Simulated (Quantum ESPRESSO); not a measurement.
## Collinear magnetic orders of LiFeP with Quantum ESPRESSO

A self-consistent run ends on one state, which hangs on the start. Several orders of LiFeP are started in Quantum ESPRESSO and their energies compared.

Program: Quantum ESPRESSO 7.5. Level of theory: PBE; plane waves with GBRV 1.5 PBE potentials, no spin-orbit coupling. Results are calculated unless marked as measured.

### 1. Starting point

Symmetry: P4/nmm, No. 129, tetragonal system. Conventional cell: a = 3.667 Å, b = 3.667 Å, c = 5.829 Å, α = 90.00°, β = 90.00°, γ = 90.00°. Li has 5 P at 2.63 to 2.72 Å and 4 Fe at 2.72 Å nearest. Nearest to Fe lie 4 P at 2.19 Å and 4 Fe at 2.59 Å and 4 Li at 2.72 Å. Nearest to P lie 4 Fe at 2.19 Å and 5 Li at 2.63 to 2.72 Å. Farther neighbours are not listed.

As a file:

```cif
data_structure
_symmetry_space_group_name_H-M 'P 1'
_symmetry_Int_Tables_number 1
_cell_length_a 3.6669
_cell_length_b 3.6669
_cell_length_c 5.8293
_cell_angle_alpha 90.000
_cell_angle_beta 90.000
_cell_angle_gamma 90.000
_cell_volume 78.38
loop_
_atom_site_label
_atom_site_type_symbol
_atom_site_fract_x
_atom_site_fract_y
_atom_site_fract_z
_atom_site_occupancy
Li1 Li 0.00000 0.50000 0.65454 1
Li2 Li 0.50000 0.00000 0.34546 1
Fe3 Fe 0.00000 0.00000 0.00000 1
Fe4 Fe 0.50000 0.50000 0.00000 1
P5 P 0.50000 0.00000 0.79579 1
P6 P 0.00000 0.50000 0.20421 1
```

The cell comes from Materials Project 2023-11-01, a database of computed structures, and need not be the stable phase.

### 2. Run 1 (ferro ++)

The signs are those of the starting moments on the seeded atoms, the atoms that are given a moment.

pw.in reads:

```
&CONTROL
  calculation = 'scf'
  prefix = 'pwscf'
  outdir = './tmp'
  pseudo_dir = './pseudo'
  disk_io = 'nowf'
/
&SYSTEM
  ibrav = 0
  celldm(1) = 8
  nat = 6
  ntyp = 3
  ecutwfc = 40
  ecutrho = 280
  nbnd = 37
  occupations = 'smearing'
  smearing = 'fd'
  degauss = 0.00367493
  nspin = 2
  starting_magnetization(1) = 0
  starting_magnetization(2) = 0.175
  starting_magnetization(3) = 0
/
&ELECTRONS
  conv_thr = 1.2d-08
  electron_maxstep = 150
  mixing_beta = 0.3
/
ATOMIC_SPECIES
Li      6.9400 li_pbe_v1.4.uspp.F.UPF
Fe     55.8450 fe_pbe_v1.5.uspp.F.UPF
P      30.9738 p_pbe_v1.5.uspp.F.UPF
CELL_PARAMETERS alat
   0.8661855906792    0.0000000000000    0.0000000000000
   0.0000000000000    0.8661855906792    0.0000000000000
   0.0000000000000    0.0000000000000    1.3769733937646
ATOMIC_POSITIONS crystal
Li      0.0000000000    0.5000000000    0.6545373900
Li      0.5000000000    0.0000000000    0.3454626100
Fe      0.0000000000    0.0000000000    0.0000000000
Fe      0.5000000000    0.5000000000    0.0000000000
P       0.5000000000    0.0000000000    0.7957892200
P       0.0000000000    0.5000000000    0.2042107800
K_POINTS automatic
8 8 8 0 0 0
```

Started as:

```sh
OMP_NUM_THREADS=1 mpirun -n 4 pw.x -nk 4 -in pw.in > pw.out
```

The program printed:

```text
Program PWSCF v.7.5 starts

     Message from routine setup:
     using ibrav=0 with symmetry is DISCOURAGED, use correct ibrav instead

     K-points division:     npool     =       4
     Subspace diagonalization in iterative solution of the eigenvalue problem:

     G-vector sticks info
     --------------------
     sticks:   dense  smooth     PW     G-vecs:    dense   smooth      PW
     Sum        1085     609    185                42007    18085    3129

     Using Slab Decomposition

     bravais-lattice index     =            0
     lattice parameter (alat)  =       8.0000  a.u.
     unit-cell volume          =     528.9534 (a.u.)^3
     number of atoms/cell      =            6
     number of atomic types    =            3
     number of electrons       =        48.00
     number of Kohn-Sham states=           37
     kinetic-energy cutoff     =      40.0000  Ry
     charge density cutoff     =     280.0000  Ry
     scf convergence threshold =      1.2E-08
     mixing beta               =       0.3000
     number of iterations used =            8  plain     mixing
     Exchange-correlation=  SLA  PW   PBX  PBC
                           (   1   4   3   4   0   0   0)

     celldm(1)=   8.000000  celldm(2)=   0.000000  celldm(3)=   0.000000
     celldm(4)=   0.000000  celldm(5)=   0.000000  celldm(6)=   0.000000

     crystal axes: (cart. coord. in units of alat)
               a(1) = (   0.866186   0.000000   0.000000 )
               a(2) = (   0.000000   0.866186   0.000000 )
               a(3) = (   0.000000   0.000000   1.376973 )

     reciprocal axes: (cart. coord. in units 2 pi/alat)
               b(1) = (  1.154487  0.000000  0.000000 )
               b(2) = (  0.000000  1.154487  0.000000 )
               b(3) = (  0.000000  0.000000  0.726230 )

     PseudoPot. # 1 for Li read from file:
     li_pbe_v1.4.uspp.F.UPF
     Pseudo is Ultrasoft, Zval =  3.0
     Generated by new atomic code, or converted to UPF format
     Using radial grid of  751 points,  5 beta functions with:
                l(1) =   0
                l(2) =   0
                l(3) =   0
                l(4) =   1
                l(5) =   1
     Q(r) pseudized with 10 coefficients,  rinner =    1.150   1.150   1.150

     PseudoPot. # 2 for Fe read from file:
     fe_pbe_v1.5.uspp.F.UPF
     Pseudo is Ultrasoft + core correction, Zval = 16.0
     Generated by new atomic code, or converted to UPF format
     Using radial grid of  861 points,  6 beta functions with:
                l(1) =   0
                l(2) =   0
                l(3) =   1
                l(4) =   1
                l(5) =   2
                l(6) =   2
     Q(r) pseudized with  8 coefficients,  rinner =    1.000   1.000   1.000
                                                       1.000   1.000

     PseudoPot. # 3 for P  read from file:
     p_pbe_v1.5.uspp.F.UPF
     Pseudo is Ultrasoft + core correction, Zval =  5.0
     Generated by new atomic code, or converted to UPF format
     Using radial grid of  903 points,  6 beta functions with:
                l(1) =   0
                l(2) =   0
                l(3) =   1
                l(4) =   1
                l(5) =   2
                l(6) =   2
     Q(r) pseudized with  8 coefficients,  rinner =    1.300   1.300   1.300
                                                       1.300   1.300

     atomic species   valence    mass     pseudopotential
     Li                3.00     6.94000     Li( 1.00)
     Fe               16.00    55.84500     Fe( 1.00)
     P                 5.00    30.97380     P ( 1.00)

     Starting magnetic structure
     atomic species   magnetization
     Li              0.000
     Fe              0.175
     P               0.000

     16 Sym. Ops., with inversion, found ( 8 have fractional translation)

   Cartesian axes

     site n.     atom                  positions (alat units)
         1        Li     tau(   1) = (   0.0000000   0.4330928   0.9012806  )
         2        Li     tau(   2) = (   0.4330928   0.0000000   0.4756928  )
         3        Fe     tau(   3) = (   0.0000000   0.0000000   0.0000000  )
         4        Fe     tau(   4) = (   0.4330928   0.4330928   0.0000000  )
         5        P      tau(   5) = (   0.4330928   0.0000000   1.0957806  )
         6        P      tau(   6) = (   0.0000000   0.4330928   0.2811928  )

     number of k points=    75  Fermi-Dirac smearing, width (Ry)=  0.0037
                       cart. coord. in units 2pi/alat
        k(    1) = (   0.0000000   0.0000000   0.0000000), wk =   0.0019531
        k(    2) = (   0.0000000   0.0000000   0.0907788), wk =   0.0039062
        k(    3) = (   0.0000000   0.0000000   0.1815576), wk =   0.0039062
        k(    4) = (   0.0000000   0.0000000   0.2723364), wk =   0.0039062
        k(    5) = (   0.0000000   0.0000000  -0.3631152), wk =   0.0019531
        [... 70 further k-points ...]

     Dense  grid:    42007 G-vectors     FFT dimensions: (  40,  40,  60)

     Smooth grid:    18085 G-vectors     FFT dimensions: (  30,  30,  45)

     Check: negative core charge=   -0.000026
     Generating pointlists ...
     new r_m :   0.2558 (alat units)  2.0463 (a.u.) for type    1
     new r_m :   0.2130 (alat units)  1.7040 (a.u.) for type    2
     new r_m :   0.2130 (alat units)  1.7040 (a.u.) for type    3

     Initial potential from superposition of free atoms

     starting charge      45.0982, renormalised to      48.0000
     Starting wfcs are   44 randomized atomic wfcs

     Self-consistent Calculation

     iteration #  1     ecut=    40.00 Ry     beta= 0.30
     Davidson diagonalization with overlap
     ethr =  1.00E-02,  avg # of iterations =  4.2

     total energy              =    -555.16795680 Ry
     estimated scf accuracy    <      16.09102835 Ry

     total magnetization       =     2.75 Bohr mag/cell
     absolute magnetization    =     3.04 Bohr mag/cell

     iteration #  2     ecut=    40.00 Ry     beta= 0.30
     Davidson diagonalization with overlap
     ethr =  1.00E-02,  avg # of iterations =  3.0

     total energy              =    -558.76182092 Ry
     estimated scf accuracy    <      29.74929085 Ry

     total magnetization       =     0.50 Bohr mag/cell
     absolute magnetization    =     0.54 Bohr mag/cell

     iteration #  3     ecut=    40.00 Ry     beta= 0.30
     Davidson diagonalization with overlap
     ethr =  1.00E-02,  avg # of iterations =  2.0

     total energy              =    -560.85388535 Ry
     estimated scf accuracy    <       0.50781548 Ry

     total magnetization       =     1.50 Bohr mag/cell
     absolute magnetization    =     2.19 Bohr mag/cell

     [... further iterations left out ...]

     iteration # 16     ecut=    40.00 Ry     beta= 0.30
     Davidson diagonalization with overlap
     ethr =  6.19E-10,  avg # of iterations =  3.8

     total energy              =    -560.96272733 Ry
     estimated scf accuracy    <       0.00000010 Ry

     total magnetization       =     0.01 Bohr mag/cell
     absolute magnetization    =     0.01 Bohr mag/cell

     iteration # 17     ecut=    40.00 Ry     beta= 0.30
     Davidson diagonalization with overlap
     ethr =  1.99E-10,  avg # of iterations =  2.4

     total energy              =    -560.96272732 Ry
     estimated scf accuracy    <       0.00000009 Ry

     total magnetization       =     0.00 Bohr mag/cell
     absolute magnetization    =     0.01 Bohr mag/cell

     iteration # 18     ecut=    40.00 Ry     beta= 0.30
     Davidson diagonalization with overlap
     ethr =  1.88E-10,  avg # of iterations =  2.5

     total energy              =    -560.96272763 Ry
     estimated scf accuracy    <       0.00000001 Ry

     total magnetization       =     0.00 Bohr mag/cell
     absolute magnetization    =     0.00 Bohr mag/cell

     iteration # 19     ecut=    40.00 Ry     beta= 0.30
     Davidson diagonalization with overlap
     ethr =  2.53E-11,  avg # of iterations =  3.8

     Magnetic moment per site  (integrated on atomic sphere of radius R)
     atom   1 (R=0.256)  charge=  2.4410  magn= -0.0000
     atom   2 (R=0.256)  charge=  2.4410  magn= -0.0000
     atom   3 (R=0.213)  charge= 13.9287  magn=  0.0003
     atom   4 (R=0.213)  charge= 13.9287  magn=  0.0003
     atom   5 (R=0.213)  charge=  2.4853  magn= -0.0000
     atom   6 (R=0.213)  charge=  2.4853  magn= -0.0000

     End of self-consistent calculation

     Number of k-points >= 100: set verbosity='high' to print the bands.

     the Fermi energy is     9.8628 ev

!    total energy              =    -560.96272767 Ry
     estimated scf accuracy    <          8.0E-10 Ry
     smearing contrib. (-TS)   =      -0.00187742 Ry
     internal energy E=F+TS    =    -560.96085025 Ry

     The total energy is F=E-TS. E is the sum of the following terms:
     one-electron contribution =    -516.90961265 Ry
     hartree contribution      =     273.67880288 Ry
     xc contribution           =     -77.48671344 Ry
     ewald contribution        =    -240.24332704 Ry

     total magnetization       =     0.00 Bohr mag/cell
     absolute magnetization    =     0.00 Bohr mag/cell

     convergence has been achieved in  19 iterations

=------------------------------------------------------------------------------=
   JOB DONE.
=------------------------------------------------------------------------------=
```

Wall time 79 s (4 MPI ranks of Intel Xeon Platinum 8488C (Sapphire Rapids), shared host); peak memory 0.64 GiB; 5.2 min of CPU time.

Spin moment in the atom's sphere by atom:

| atom | spin moment in the atom's sphere (μB) |
| --- | --- |
| Li1 | 0.0000 |
| Li2 | 0.0000 |
| Fe3 | 0.0003 |
| Fe4 | 0.0003 |
| P5 | 0.0000 |
| P6 | 0.0000 |

Read from the output:

```yaml
smearing_term_ts: 0.02554 eV
magnetization: 0 μB
absolute_magnetization: 0 μB
final_state: non-magnetic
```

Valence density in the ac plane at fractional y = 0.000, with atoms of Li and Fe and P within 0.2 Å of it. It is the smooth field of the valence electrons, not physical close to the nuclei.

Ten steps, logarithmic in the rise over the least value, from '_' (0 e/Å³) to '@' (22 e/Å³), each cell a mean:
```
@@@@**--::::::::::::::==##@@
%%##==--::::::::::::::--++##
====--::----::::::----::--==
::::::::--::::--::::--::::::
......::::::--==::::::::....
____..::::::::::::::::....__
____....::::::::::::::..____
______....::::::::::..______
________............________
____________......__________
____________________________
____________....____________
__________..==++--__________
__________--##%%**::________
__________--##%%**::________
__________..==++--..________
....________......________..
........______________......
--::::..____________....::--
##**--::....______....::==**
@@%%**--............::--##@@
@@@@##--::..........::==%%@@
```
Columns run along a (3.7 Å), rows up along c (5.8 Å). Atoms in or near the plane, at fractional coordinates: Li at (0.50, 0.35), Fe at (0.00, 0.00), P at (0.50, 0.80).

(Continued in part 2 of 3.)

[Logs and program files are shortened in this print: banners, set-up blocks, solver, clock and traceback lines can be left out without a mark of their own.]

[Logs are printed without paths, hosts, clocks, repeated set-up lines and the standing remarks that a program may print on its own settings, such as how far it seeks lower states.]

[Hosts, paths, dates, database ids (printed as entryN), source tags and the programs' standing remarks are cut or masked in the printed files.]

[Where a cell is said to come from a database of computed structures, the database is the Materials Project.]
